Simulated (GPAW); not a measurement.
Computed results, one entry a study.

### Ga2O3 (C2/m): one start, several treatments of the self-energy

It takes space group C2/m (No. 12, monoclinic). The conventional cell has a = 12.214 Å, b = 3.037 Å, c = 5.798 Å, α = 90.00°, β = 103.83°, γ = 90.00°. Nearest to Ga lie 4 O at 1.83 to 1.86 Å. Nearest to Ga lie 6 O at 1.94 to 2.07 Å. Nearest to O lie 3 Ga at 1.83 to 1.94 Å. Nearest to O lie 4 Ga at 1.86 to 2.07 Å. Nearest to O lie 3 Ga at 1.83 to 1.94 Å. Farther neighbours and most contacts between anions are not listed.

| Item | Value |
| --- | --- |
| method | DFT, PBE, plane waves, PAW (and 3 further levels or steps) |
| program | GPAW 26.7.0 |
| settings of one run | cutoff 600 eV, GPAW PAW setups 1.2.1 data release, 4×4×2 k-mesh, nbands 680 |
| cost | 6 runs, 36 min in all on 12 MPI ranks of Intel Xeon 6975P-C (Granite Rapids), shared host (the runs of this entry) |
| notes | The cell and positions come from the Crystallography Open Database and are kept as given unless a step says otherwise. Limits: no spin-orbit coupling. Against experiment, by G0W0, Godby-Needs plasmon pole: the direct gap of 4.55 eV lies −0.41 eV from the measured 4.96 eV (direct, on sapphire, 2020); the gap of 4.52 eV lies +0.02 eV from the measured 4.5 eV (optical, on Al2O3, 2024); the direct gap of 4.55 eV lies −0.33 eV from the measured 4.88 eV (direct, on c-plane sapphire, 2020); the direct gap of 4.55 eV lies −0.46 eV from the measured 5.01 eV (direct, on sapphire, 2020); the direct gap of 4.55 eV lies −0.10 eV from the measured 4.65 eV (direct, on Al2O3 (0006), 2020). An exciton line or allowed optical edge lies below the quasiparticle gap by the binding energy; a forbidden edge can push the onset above it. These are gaps on the mesh, at modest bands and cutoff. The calculation has static nuclei and no excitons; a measured gap holds zero-point and thermal motion, which mostly lowers it. Against the values above the computed gap that would widen the miss. An edge that is forbidden or weak in absorption could explain it, and so could too strong a screening: the start’s gap is only 2.43 eV, the mesh is coarse, and one shot does not repair that. Bands and cutoff are finite, so the gap is not at the basis limit. The miss can reach some tenths of an eV and take either sign; the mesh is an error of its own. The program warns of a poor linear fit in the extrapolation of some level, so the extrapolated values are rough. The 4×4×2 mesh is coarse for this cell, which bears on the long-range parts of exchange and screening. |
| G0W0, Godby-Needs plasmon pole | 4.517 eV |
| one-shot HSE06 | 4.175 eV |
| G0W0, extrapolated in the cutoff | 4.823 eV |
| one-shot PBE0 | 4.919 eV |
| G0W0, full frequency, Hilbert transform | 4.534 eV |
| known limits | not at the basis limit; no spin-orbit coupling; coarse k mesh |

One-shot HSE06: −0.343 eV against G0W0, Godby-Needs plasmon pole. G0W0, extrapolated in the cutoff: +0.306 eV against G0W0, Godby-Needs plasmon pole, at other bands or cutoff, so not like for like.

[Runs of the session that timed out or met a known fault of the program may be left out.]

[Hosts, paths, dates, database ids (printed as entryN), source tags and the programs' standing remarks are cut or masked in the printed files.]
